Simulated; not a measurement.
Planning a run of the program on RbHO (Cmc2_1). The input:

```yaml
crystal:
  lattice:
    - [2.0588963, -5.39404481, 0.0]
    - [2.0588963, 5.39404481, 0.0]
    - [0.0, 0.0, 4.20268733]
  atoms:
    - { symbol: Rb, position: [0.6375624967, 0.3624375033, 0.2667889514] }
    - { symbol: Rb, position: [0.3624375033, 0.6375624967, 0.7667889514] }
    - { symbol: H, position: [0.9701330206, 0.0298669794, 0.40117527] }
    - { symbol: H, position: [0.0298669794, 0.9701330206, 0.90117527] }
    - { symbol: O, position: [0.907283894, 0.092716106, 0.2274277885] }
    - { symbol: O, position: [0.092716106, 0.907283894, 0.7274277885] }
kpoints:
  mp_grid: { grid: [4, 4, 2] }
hamiltonian:
  xc: lda
scf:
  occupations: { method: fixed }
gw:
  n_empty_bands: 98
  ecut_chi: 60.0
  qp_bands: [v1, c1]
  qp_kpoints: band_edges
  screening: { model: contour_deformation }
```

```sh
dft run input.yaml --threads 2 --pin off --max-ram 36864MiB --backend cpu --events-out ev --progress --plain --runs-dir out
```

**Question.** How long will it take on 2 threads of Arm Neoverse V1, shared host, and how much memory?

It took 27 s; on shared hardware allow 14 s to 54 s. Peak host memory was 0.55 GiB. The sizes that set the cost: 1811 plane waves a state, 14 irreducible k points, 114 bands summed, 105 plane waves in the screening and 7 SCF cycles.

The screening grows as filled bands × empty bands × pairs of k points, times the square of the screening basis for the matrix.

[Paths, hosts, dates, memory and timing lines, banners, echoed tables and standing remarks are left out of the program output.]

[Logs are printed without paths, hosts, clocks, repeated set-up lines and the standing remarks that a program may print on its own settings, such as how far it seeks lower states.]

[Runs of the session that timed out or met a known fault of the program may be left out.]

[Cells called generated may have been cut or substituted from an entry of the Crystallography Open Database or the Materials Project.]

[Hosts, paths, dates, database ids (printed as entryN), source tags and the programs' standing remarks are cut or masked in the printed files.]
